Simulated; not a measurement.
## Monolayer T-NiO2: surface electronic structure

Aim: the bands that angle-resolved photoemission would see on monolayer T-NiO2, and the vacuum level.

Method: DFT, r2SCAN+U, plane-wave PAW, default files, scalar-relativistic.

### Step 1. The starting structure

Symmetry: R-3m, No. 166, trigonal system. The conventional cell has a = 2.804 Å, b = 2.804 Å, c = 20.923 Å, α = 90.00°, β = 90.00°, γ = 120.00°. Nearest to Ni lie 6 O at 1.88 Å. O has 3 Ni at 1.88 Å nearest. Farther neighbours and most contacts between anions are not listed.

### Step 2. The crystal that the slab is cut from

The crystal itself, as given and without relaxation, is the reference for what the surface changes.

input.yaml reads:

```yaml
crystal:
  lattice:
    - [1.4021288975, 0.8095194964, 6.9742947559]
    - [-1.4021288975, 0.8095194964, 6.9742947559]
    - [0.0, -1.6190389928, 6.9742947559]
  atoms:
    - { symbol: Ni, position: [0.0, 0.0, 0.0], spin: 1.0 }
    - { symbol: O, position: [0.378789, 0.378789, 0.378789] }
    - { symbol: O, position: [0.621211, 0.621211, 0.621211] }
magnetization:
  spin_polarized: true
kpoints:
  mp_grid: { grid: [12, 12, 12] }
scf:
  occupations: { method: fermi_dirac, width: 0.02 }
  n_extra_bands: 12
hamiltonian:
  xc: r2scan
  pseudopotentials: { kind: paw }
  hubbard: [{ species: Ni, l: d, u_eff: 3.1 }]
output:
  forces: true
  stress: true
  efg: { contact_densities: true }
  dos:
    projected: true
    de: 0.05
    e_range: [-30, 12]
    nscf_kmesh: { grid: [16, 16, 16] }
```

Run with:

```sh
> dft run input.yaml --threads 2 --pin off --max-ram 4096MiB --backend cpu --events-out ev --progress --plain --runs-dir out
```

Numbers of over 12 decimals in the logs are rounded to 6 here.

What it wrote:

```text
basis.fft_grid_basis auto: the FFT boxes are laid along the combinations [[1, 0, -1], [0, 1, -1], [0, 0, 1]] of the cell's own vectors, 2.804, 2.804 and 7.160 Å long. The dense box has 24×24×54 points. Along the cell's own vectors, as sized, it would have 54×54×54, 5.06 times as many. Of the 12 symmetry operations that the crystal satisfies within crystal.symmetry.tolerance (time reversal apart; of a slab, those that [...]
Ni: projections on atomic orbitals take those of the free atom [Ne] 3s2 3p6 3d8 4s2, of charge +0.00 (hamiltonian.pseudopotentials.projection_atoms); the dataset's partial waves leave at most 1.6e-6 of an orbital's norm unspanned inside its sphere
O: projections on atomic orbitals take those of the free atom [He] 2s2 2p4, of charge +0.00 (hamiltonian.pseudopotentials.projection_atoms); the dataset's partial waves leave at most 1.9e-8 of an orbital's norm unspanned inside its sphere
scf.n_extra_bands = 12 over 15 filled bands (N_el = 30.0): the run solves 27 bands
Engine: dft, aarch64-unknown-linux-gnu
Pseudopotentials: kind: paw
Pseudopotential: Ni, paw, valence charge 18, recommended cutoff 500 eV (meta_gga), Ni.paw
Pseudopotential: O, paw, valence charge 6, recommended cutoff 500 eV (meta_gga), O.paw
Functional definition: r2SCAN
  parameter k0 = 0.174
  parameter k1 = 0.065
  parameter a1 = 4.9479
  exchange = r2scan_x(k0 = k0, k1 = k1, a1 = a1)
  correlation = r2scan_c
Crystal: 3 atoms, lattice volume = 47.497 Å³
Basis set: ecut = 500 eV, 1189 PW (Γ), FFT grids on a1−a3, a2−a3, a3, exchange–correlation on 96×96×216 points (64 copies of the dense FFT grid, shifted against one another)
Bands: 27, of which v1, the nominal top of the filled ones, is band 15 counted from 1 (14 counted from 0)
Symmetry: 12 space group operations
Space group: R-3m (ITA 166), of the structure as read, at distance tolerance 3.6e-5 Å
Magnetic group: BNS 166.97 (UNI 1327), of the structure as read, at distance tolerance 3.6e-5 Å
k-points: 189 of 1728
Non-local potential: Ni, projectors of the file, l = 0: 3, l = 1: 2, l = 2: 3, l = 3: 1
Non-local potential: O, projectors of the file, l = 0: 2, l = 1: 2, l = 2: 1
PAW form: soft (Blöchl's): semilocal exchange-correlation on the pseudo side does not see the compensation charge
PAW frozen core: Ni, regenerated for the run's functional (the file was generated under x = pbe(κ = 0.804, μ = 0.219515), c = pbe(β = 0.066725))
PAW frozen core: O, regenerated for the run's functional (the file was generated under x = pbe(κ = 0.804, μ = 0.219515), c = pbe(β = 0.066725))
PAW one-centre angular grid: Ni, 590 points (default); XC on 160 Gauss nodes
PAW one-centre angular grid: O, 302 points (default); XC on 160 Gauss nodes
Initial density: superposition of atomic densities (chi_scale 0.1, normalization cell, long waves kept (reshape's long-wave potential 0.55 eV rms))
Starting moments: Σ|m| = 1 μB on 1 of 3 sites
Initial wavefunctions: pseudopotential atomic-orbital guess
Functional: x = r2scan, c = r2scan; τ floored in thin density (d = 2e-4 eV/Å³)
SCF iter   1: F=—  HF=-6982.003171 eV  |F-HF|=—  |Δ(HF+E_count)|=         —  Δρ=2.07e-1 (↑1.11e-1 ↓2.07e-1)  dr2=3.92e1  dr2_τ=8.89e-2  dr2_m=1.28e0  M=0.028 μB ∫|m|=0.294 μB  β_m=0.30  ethr=3.10e-3  ⟨swp⟩=6.8  Hψ=52422  notcnv=0  defer=254
preconditioner: auto → none  [insulator: Δε(μ)=0.052 eV  Ē_g=22.877 eV  σ=0.020 eV  W_gap=0.57  n_scr=4 (ndim 8)  ℏωp=25.3 eV  f_vac=0.407  D(μ)=1.33/eV (n_scr^D=4)  ε∞_Penn≈2.2]
SCF iter   2: F=—  HF=-6984.863674 eV  |F-HF|=—  |Δ(HF+E_count)|=    2.86e0  Δρ=2.30e-1 (↑2.30e-1 ↓1.59e-1)  dr2=4.87e1  dr2_τ=5.04e-1  dr2_m=8.12e-1  M=0.000 μB ∫|m|=0.236 μB  β_m=0.30  ethr=3.10e-3  ⟨swp⟩=4.0  Hψ=27591  notcnv=0  defer=1973  κ⁻¹=1.0e0(r=1)
SCF iter   3: F=—  HF=-6977.793637 eV  |F-HF|=—  |Δ(HF+E_count)|=    7.07e0  Δρ=5.81e-2 (↑5.81e-2 ↓3.73e-2)  dr2=1.29e0  dr2_τ=1.98e-1  dr2_m=2.57e-1  M=0.000 μB ∫|m|=0.394 μB  β_m=0.30  ethr=3.10e-3  ⟨swp⟩=4.9  Hψ=26280  notcnv=0  defer=1798  κ⁻¹=5.8e-4(r=2)
SCF iter   4: F=—  HF=-6978.061006 eV  |F-HF|=—  |Δ(HF+E_count)|=   2.67e-1  Δρ=3.36e-2 (↑1.65e-2 ↓3.36e-2)  dr2=4.67e-1  dr2_τ=1.51e-2  dr2_m=1.24e-1  M=0.000 μB ∫|m|=0.397 μB  β_m=0.30  ethr=3.10e-3  ⟨swp⟩=2.9  Hψ=18399  notcnv=0  defer=2004  κ⁻¹=2.0e-4(r=3)
SCF iter   5: F=—  HF=-6978.254800 eV  |F-HF|=—  |Δ(HF+E_count)|=   1.94e-1  Δρ=3.62e-2 (↑3.62e-2 ↓1.71e-2)  dr2=8.94e-1  dr2_τ=7.28e-3  dr2_m=7.46e-2  M=0.000 μB ∫|m|=0.374 μB  β_m=0.30  ethr=1.56e-3  ⟨swp⟩=2.0  Hψ=15716  notcnv=0  defer=2053  κ⁻¹=7.6e-6(r=4)
SCF iter   6: F=—  HF=-6978.253654 eV  |F-HF|=—  |Δ(HF+E_count)|=   1.15e-3  Δρ=2.72e-2 (↑2.72e-2 ↓1.30e-2)  dr2=5.13e-1  dr2_τ=1.67e-3  dr2_m=4.00e-2  M=0.000 μB ∫|m|=0.367 μB  β_m=0.30  ethr=1.56e-3  ⟨swp⟩=2.0  Hψ=10762  notcnv=0  defer=2053  κ⁻¹=2.3e-7(r=5)
SCF iter   7: F=—  HF=-6978.223158 eV  |F-HF|=—  |Δ(HF+E_count)|=   3.05e-2  Δρ=7.13e-3 (↑7.13e-3 ↓6.32e-3)  dr2=3.45e-4  dr2_τ=1.35e-3  dr2_m=1.95e-2  M=0.000 μB ∫|m|=0.368 μB  β_m=1.00  ethr=1.56e-3  ⟨swp⟩=2.0  Hψ=12418  notcnv=0  defer=2025  κ⁻¹=3.7e-8(r=6)
SCF iter   8: F=—  HF=-6978.224572 eV  |F-HF|=—  |Δ(HF+E_count)|=   1.41e-3  Δρ=2.01e-3 (↑2.01e-3 ↓1.70e-3)  dr2=4.73e-3  dr2_τ=2.46e-5  dr2_m=4.01e-5  M=0.000 μB ∫|m|=0.367 μB  β_m=0.30  ethr=1.15e-6  ⟨swp⟩=2.9  Hψ=25157  notcnv=0  defer=1996  κ⁻¹=1.1e-8(r=7)
SCF iter   9: F=—  HF=-6978.230292 eV  |F-HF|=—  |Δ(HF+E_count)|=   5.72e-3  Δρ=5.33e-4 (↑4.08e-4 ↓5.33e-4)  dr2=8.75e-6  dr2_τ=1.10e-5  dr2_m=9.43e-5  M=0.000 μB ∫|m|=0.361 μB  β_m=0.30  ethr=1.15e-6  ⟨swp⟩=2.0  Hψ=16294  notcnv=0  defer=1996
Mixer restart at iter 9: flushing history
spin-set hold released at iteration 9 (site moments contracting): the magnetisation degrees of freedom join the quasi-Newton model from the next iteration; the mixer history was flushed
[...]
SCF iter  20: F=-6978.239255 eV  HF=-6978.239255 eV  |F-HF|=2.98e-8  |Δ(HF+E_count)|=   1.82e-6  Δρ=1.48e-5 (↑1.05e-5 ↓1.48e-5)  dr2=5.49e-8  dr2_τ=1.82e-9  dr2_m=4.75e-8  M=0.000 μB ∫|m|=0.003 μB  β_m=0.30  ethr=3.00e-10  ⟨swp⟩=7.5  Hψ=54240  notcnv=0  κ⁻¹=4.9e-5(r=8)
iter 21 did not close the SCF: its close was put off for a magnetic moment that had not settled (scf_convergence_deferred on its scf_iter line)
SCF iter  21: F=-6978.239255 eV  HF=-6978.239255 eV  |F-HF|=5.65e-8  |Δ(HF+E_count)|=   1.27e-7  Δρ=7.39e-6 (↑6.23e-6 ↓7.39e-6)  dr2=8.81e-9  dr2_τ=6.29e-10  dr2_m=1.31e-8  M=0.000 μB ∫|m|=0.002 μB  β_m=0.30  ethr=1.83e-10  ⟨swp⟩=3.5  Hψ=38680  notcnv=0  κ⁻¹=5.1e-5(r=8)
iter 22 did not close the SCF: its close was put off for a magnetic moment that had not settled (scf_convergence_deferred on its scf_iter line)
SCF iter  22: F=-6978.239255 eV  HF=-6978.239255 eV  |F-HF|=2.16e-8  |Δ(HF+E_count)|=   8.98e-8  Δρ=3.12e-6 (↑2.01e-6 ↓3.12e-6)  dr2=2.13e-9  dr2_τ=8.59e-11  dr2_m=1.82e-9  M=0.000 μB ∫|m|=0.001 μB  β_m=0.30  ethr=2.94e-11  ⟨swp⟩=3.1  Hψ=38419  notcnv=0  κ⁻¹=5.5e-5(r=8)
iter 23 did not close the SCF: its close was put off for a magnetic moment that had not settled (scf_convergence_deferred on its scf_iter line)
SCF iter  23: F=-6978.239255 eV  HF=-6978.239255 eV  |F-HF|=1.49e-9  |Δ(HF+E_count)|=   3.09e-8  Δρ=1.38e-6 (↑7.04e-7 ↓1.38e-6)  dr2=4.61e-10  dr2_τ=1.18e-11  dr2_m=3.56e-10  M=0.000 μB ∫|m|=0.000 μB  β_m=0.30  ethr=7.09e-12  ⟨swp⟩=2.2  Hψ=31937  notcnv=0  κ⁻¹=1.3e-5(r=8)
iter 24 did not close the SCF: its close was put off for a magnetic moment that had not settled (scf_convergence_deferred on its scf_iter line)
SCF iter  24: F=-6978.239255 eV  HF=-6978.239255 eV  |F-HF|=5.00e-11  |Δ(HF+E_count)|=   3.08e-9  Δρ=4.13e-7 (↑4.13e-7 ↓3.79e-7)  dr2=5.96e-11  dr2_τ=1.61e-12  dr2_m=4.40e-11  M=0.000 μB ∫|m|=0.000 μB  β_m=0.30  ethr=1.54e-12  ⟨swp⟩=1.6  Hψ=28321  notcnv=0  κ⁻¹=2.1e-6(r=8)
SCF iter  25: F=-6978.239255 eV  HF=-6978.239255 eV  |F-HF|=2.46e-11  |Δ(HF+E_count)|=  1.96e-10  Δρ=2.29e-7 (↑2.29e-7 ↓1.71e-7)  dr2=4.85e-12  dr2_τ=4.88e-13  dr2_m=1.53e-11  M=0.000 μB ∫|m|=0.000 μB  ethr=1.00e-12  ⟨swp⟩=1.0  Hψ=24805  notcnv=0
SCF 1 converged in 25 iterations: F = -6978.239255 eV  dr2 = 4.85e-12
  greatest PAW one-centre occupation: 1.000 electrons in one spin orbital (limit 2), on the Ni atom at site 0 (counted from 0), in its partial waves of l = 0
WARN: the starting moments were not kept: the SCF closed with an absolute magnetisation of 7.3e-5 μB, where they sum to 1 μB in size (1 site). That is at most 0.1 of that sum. Measured as dr2_m measures the in/out step, that magnetisation stands 4.4e-9 eV from none, at or under the dr2_threshold of 1.0e-7 eV: it is no larger than a step whose dr2_m would equal this threshold. The system may hold no moment; this SCF s [...]
this state was not tested for a lower state beside it, because the mixer in use, unlike msr1, does not test its closes by its own steps (another_mixer; see scf.mixing.algorithm and scf.lower_state_search)
NSCF: frozen V_eff on 417 k-points
SCF converged after 25 iterations
Magnetization: 0.0000 μB (15.0000 up, 15.0000 down)
Absolute magnetization: 0.0001 μB (∫|ρ↑−ρ↓|, with the PAW one-centre terms)
Spin contamination: 0.0000 ħ² per cell (⟨S²⟩ above its minimum at these occupations)
Per-site moments (μB) at R_I (Å): [(3.4142365868440985e-5, 0.774557), (-1.596570364349784e-5, 0.774557), (-1.5965703643472214e-5, 0.774557)]
Free energy (F): -6978.239255 eV
Harris-Foulkes:  -6978.239255 eV  (|F-HF|=2.46e-11)
Internal energy: -6978.239255 eV  (E = F + TS)
E sigma→0 (E₀):  -6978.239255 eV
Fermi energy:    1.954630 eV
--- Per-component energies (eV) ---
  E_band       = -707.660989
  E_kinetic    = 623.815516
  E_local      = -9969.281781  (includes V_loc(G=0)·N_el)
  E_nonlocal   = 724.442087
  E_hartree    = 4418.319216
  E_xc         = -223.909066
  E_vxc        = -325.947333  (∫ρ·V_xc dr)
  E_hubbard    = 1.601054  (on-site DFT+U / exact-exchange correction)
  E_vhub       = -9.364618  (the Hubbard potential's part of the band-sum identity)
  E_paw        = -1951.196602  (= ΣΔE_a)
  E_vpaw       = -610.184444  (= ΣTr[D̂ρ^β])
  E_aug_tail   = 0.002390  (compensation charges beyond the density's cutoff)
  E_vtau       = 22.218631  (kinetic-family band-sum trace: ∫τ·v_τ [+ j·A + Jᵃ·Aᵃ] dr)
  E_ewald      = -601.668119
  E_core_change = -0.363950  (= ΣΔE_core)
  E_smearing   = -0.000000  (= −TS)
  E_closure    = 0.000000  (closes the sum)
  Σ components = -6978.239255   (vs F -6978.239255, Δ=0.00e0)
--- Forces (eV/Å), atoms counted from 1 ---
  atom   1  Ni     0.00000000     0.00000000     0.00000000
  atom   2  O      0.00000000    -0.00000000    -0.37601296
  atom   3  O      0.00000000     0.00000000     0.37601296
  max |Σ_I F_I| component: 1.11e-16 eV/Å
--- Stress (GPa, compression-positive) ---
       -4.847424       0.000000       0.000000
       -0.000000      -4.847424      -0.000000
        0.000000      -0.000000      -2.443615
  P = ⅓ Tr σ = -4.0462 GPa (-40.462 kbar)
--- PAW observables at the nuclei: V_zz in 10²¹ V/m², potentials from the cell's mean, atoms counted from 1 ---
  atom   1  Ni V_zz =    -2.330923   η = 0.0000   by run symmetry: allowed
            electrostatic potential = -3558.840837 V   contact ρ = 130283.958342 e/Å³   contact ρ_s (e/Å³): all electrons +0.000028, valence +0.000142
  atom   2  O  V_zz =    -4.146171   η = 0.0000   by run symmetry: allowed
            electrostatic potential = -616.228818 V   contact ρ = 2155.887974 e/Å³   contact ρ_s (e/Å³): all electrons +0.000037, valence +0.000002
  atom   3  O  V_zz =    -4.146171   η = 0.0000   by run symmetry: allowed
            electrostatic potential = -616.228818 V   contact ρ = 2155.887974 e/Å³   contact ρ_s (e/Å³): all electrons +0.000037, valence +0.000002
--- Band table (eV; the first three rows and the last of 378) ---
  k-point 0 ↑: bands = [... 11 lower, 0.3289, 0.3644, 0.6194, 0.6194, 4.1083, 4.1083, 9.3197, 12.8172, ... 8 higher]
  k-point 1 ↑: bands = [... 11 lower, 0.0356, 0.4689, 0.6220, 0.6934, 3.8786, 4.0676, 9.5682, 12.9991, ... 8 higher]
  k-point 2 ↑: bands = [... 11 lower, -0.4651, 0.5619, 0.6165, 0.7729, 3.3591, 3.9862, 10.2279, 13.5379, ... 8 higher]
  k-point 188 ↓: bands = [... 11 lower, 0.2824, 0.3814, 0.6194, 0.6194, 4.1083, 4.1083, 10.1163, 10.8690, ... 8 higher]
Occupation matrices written to <dir>
```

The job ended after 1.8 min (2 threads of Arm Neoverse V2, shared host; peak memory 1.1 GiB).

This step gave:

- free energy: -6978.2393 eV
- Fermi energy: 1.955 eV
- symmetry operations: 12
- pressure: -4.046 GPa
- gap on the k-mesh: 2.082 eV
- zero of energy: valence-band maximum
- share of occupied states in no projected shell: 0.005 of the occupied states in the window

The DOS has structure finer than the step of the table below, so its rows give means over 2 eV, whole bins alone (the curve runs from -21.2 to 13.0 eV). Peaks (eV: height): total -17.6: 6.82, -3.9: 7.69, -1.2: 6.03, 2.5: 6.70; O 2p -1.2: 4.09, -0.4: 3.75, -0.1: 3.67, 2.5: 3.51; Ni 3d -3.9: 3.94, -3.3: 3.43, 2.5: 2.98, 3.0: 2.31; O 2s -17.6: 6.31; Ni 4s -19.6: 0.186, -6.4: 0.0583, -3.9: 0.180, -2.2: 0.0760.

* holds the states left over by the projection beside any projected weight of its own. Table of DOS by E, zero at the valence-band maximum; means over each step; values in states/eV/cell:

| E (eV) | total | O 2p | Ni 3d | O 2s | Ni 4s | Ni 4p* |
| --- | --- | --- | --- | --- | --- | --- |
| -20 | 0.224 | 0.00696 | 0.00157 | 0.154 | 0.0609 | 2.8e-4 |
| -18 | 1.78 | 0.0277 | 0.0836 | 1.59 | 0.0646 | 0.00296 |
| -16 | 0 | 0 | 0 | 0 | 0 | 0 |
| -14 | 0 | 0 | 0 | 0 | 0 | 0 |
| -12 | 0 | 0 | 0 | 0 | 0 | 0 |
| -10 | 0 | 0 | 0 | 0 | 0 | 0 |
| -8 | 0 | 0 | 0 | 0 | 0 | 0 |
| -6 | 1.34 | 0.597 | 0.692 | 0.0189 | 0.0233 | 0.00819 |
| -4 | 3.33 | 1.38 | 1.85 | 0.0443 | 0.0407 | 0.0176 |
| -2 | 2.52 | 1.27 | 1.14 | 0.0441 | 0.0356 | 0.0218 |
| 0 | 1.81 | 1.44 | 0.343 | 0.0131 | 0.00202 | 0.0170 |
| 2 | 1.70 | 0.895 | 0.760 | 0.0352 | 7.0e-4 | 0.0107 |
| 4 | 0.299 | 0.175 | 0.122 | 3.6e-4 | 6.2e-5 | 0.00120 |
| 6 | 0 | 0 | 0 | 0 | 0 | 0 |
| 8 | 0.0292 | 8.6e-4 | 8.8e-6 | 0.00414 | 0.0104 | 0.0138 |
| 10 | 0.317 | 0.00748 | 2.9e-4 | 0.0191 | 0.0650 | 0.225 |
| 12 | 0.595 | 0.0176 | 5.9e-4 | 0.0278 | 0.121 | 0.428 |

Maxima picked by a test of local sharpness, so broad peaks and shoulders can be missing; peaks within 0.45 eV of a curve's cut are left out. Valence peaks, by row:

| photon energy (eV) | binding energy (eV) | height (% of the maximum within 13 eV) | main shell | its share (%) |
| --- | --- | --- | --- | --- |
| 100 | 17.7 | 31.87 | O 2s | 85.67 |
| 100 | 4.751 | 60.7 | Ni 3d | 72.46 |
| 100 | 3.851 | 100 | Ni 3d | 73.9 |
| 100 | 3.251 | 93.25 | Ni 3d | 80.62 |
| 100 | 2.101 | 65.05 | Ni 3d | 70.16 |
| 100 | 1.151 | 73.08 | Ni 3d | 50.97 |
| 100 | 0.4009 | 62.98 | O 2p | 63.75 |
| 1487 | 17.7 | 138 | O 2s | 95.69 |
| 1487 | 4.751 | 60.54 | Ni 3d | 86.83 |
| 1487 | 3.851 | 100 | Ni 3d | 88.32 |
| 1487 | 3.251 | 98.1 | Ni 3d | 91.58 |
| 1487 | 2.151 | 63.52 | Ni 3d | 86.79 |
| 1487 | 1.201 | 59.28 | Ni 3d | 76.22 |
| 8048 | 17.7 | 563.9 | O 2s | 97.31 |
| 8048 | 4.751 | 57.53 | Ni 3d | 53.29 |
| 8048 | 3.851 | 100 | Ni 3d | 51.51 |
| 8048 | 3.251 | 76.07 | Ni 3d | 68.89 |
| 8048 | 2.051 | 68.21 | Ni 3d | 45.55 |
| 8048 | 1.201 | 61.77 | Ni 3d | 42.66 |

The spectra weight each projected shell by its atomic cross section (Dirac–Hartree–Slater) and angular factor, for unpolarised light with the analyser at 90° from the beam. Broadening, on top of any smearing of the DOS itself: a Gaussian of 0.15 eV and a Lorentzian of 0.2 eV plus 0.03 times the binding energy (full widths), Fermi edge at 20 K. Curves are cut 10 eV under the photon energy, above any shell that the free atom's threshold puts out of reach, or at the lower edge of the window: 21.2 eV at 100 eV, 21.2 eV at 1486.7 eV and 21.2 eV at 8047.8 eV. Dipole terms alone, which is rough above 3 keV; no background, satellites or final-state effects.

Share of each shell in the spectrum's area (%), by photon energy:

| shell | 100 eV | 1486.7 eV | 8047.8 eV |
| --- | --- | --- | --- |
| Ni 4s | 0.1 | 1.9 | 11.4 |
| Ni 3d | 59.9 | 52.7 | 13.5 |
| O 2s | 11.3 | 40.1 | 73.3 |
| O 2p | 28.7 | 5.1 | 1.6 |

Cross sections used, in Mb an electron:

| shell | 100 eV | 1486.7 eV | 8047.8 eV |
| --- | --- | --- | --- |
| Ni 4s | 0.026 | 3.6e-4 | 9.4e-6 |
| Ni 3d | 0.81 | 6.8e-4 | 8.4e-7 |
| O 2s | 0.26 | 9.4e-4 | 7.3e-6 |
| O 2p | 0.29 | 6.3e-5 | 9.4e-8 |

At this lattice the functional leaves a pressure of -4.0 GPa, which narrows the bands against the functional's own equilibrium. The starting moments died away, so the state found is non-magnetic.

(Continued in part 2 of 3.)

[Logs are printed without paths, hosts, clocks, repeated set-up lines and the standing remarks that a program may print on its own settings, such as how far it seeks lower states.]

[Hosts, paths, dates, database ids (printed as entryN), source tags and the programs' standing remarks are cut or masked in the printed files.]

[Maps of the electrostatic potential energy from the program leave out the sawtooth potential of an applied field or a dipole correction, so their vacuum need not be flat; work functions include it.]
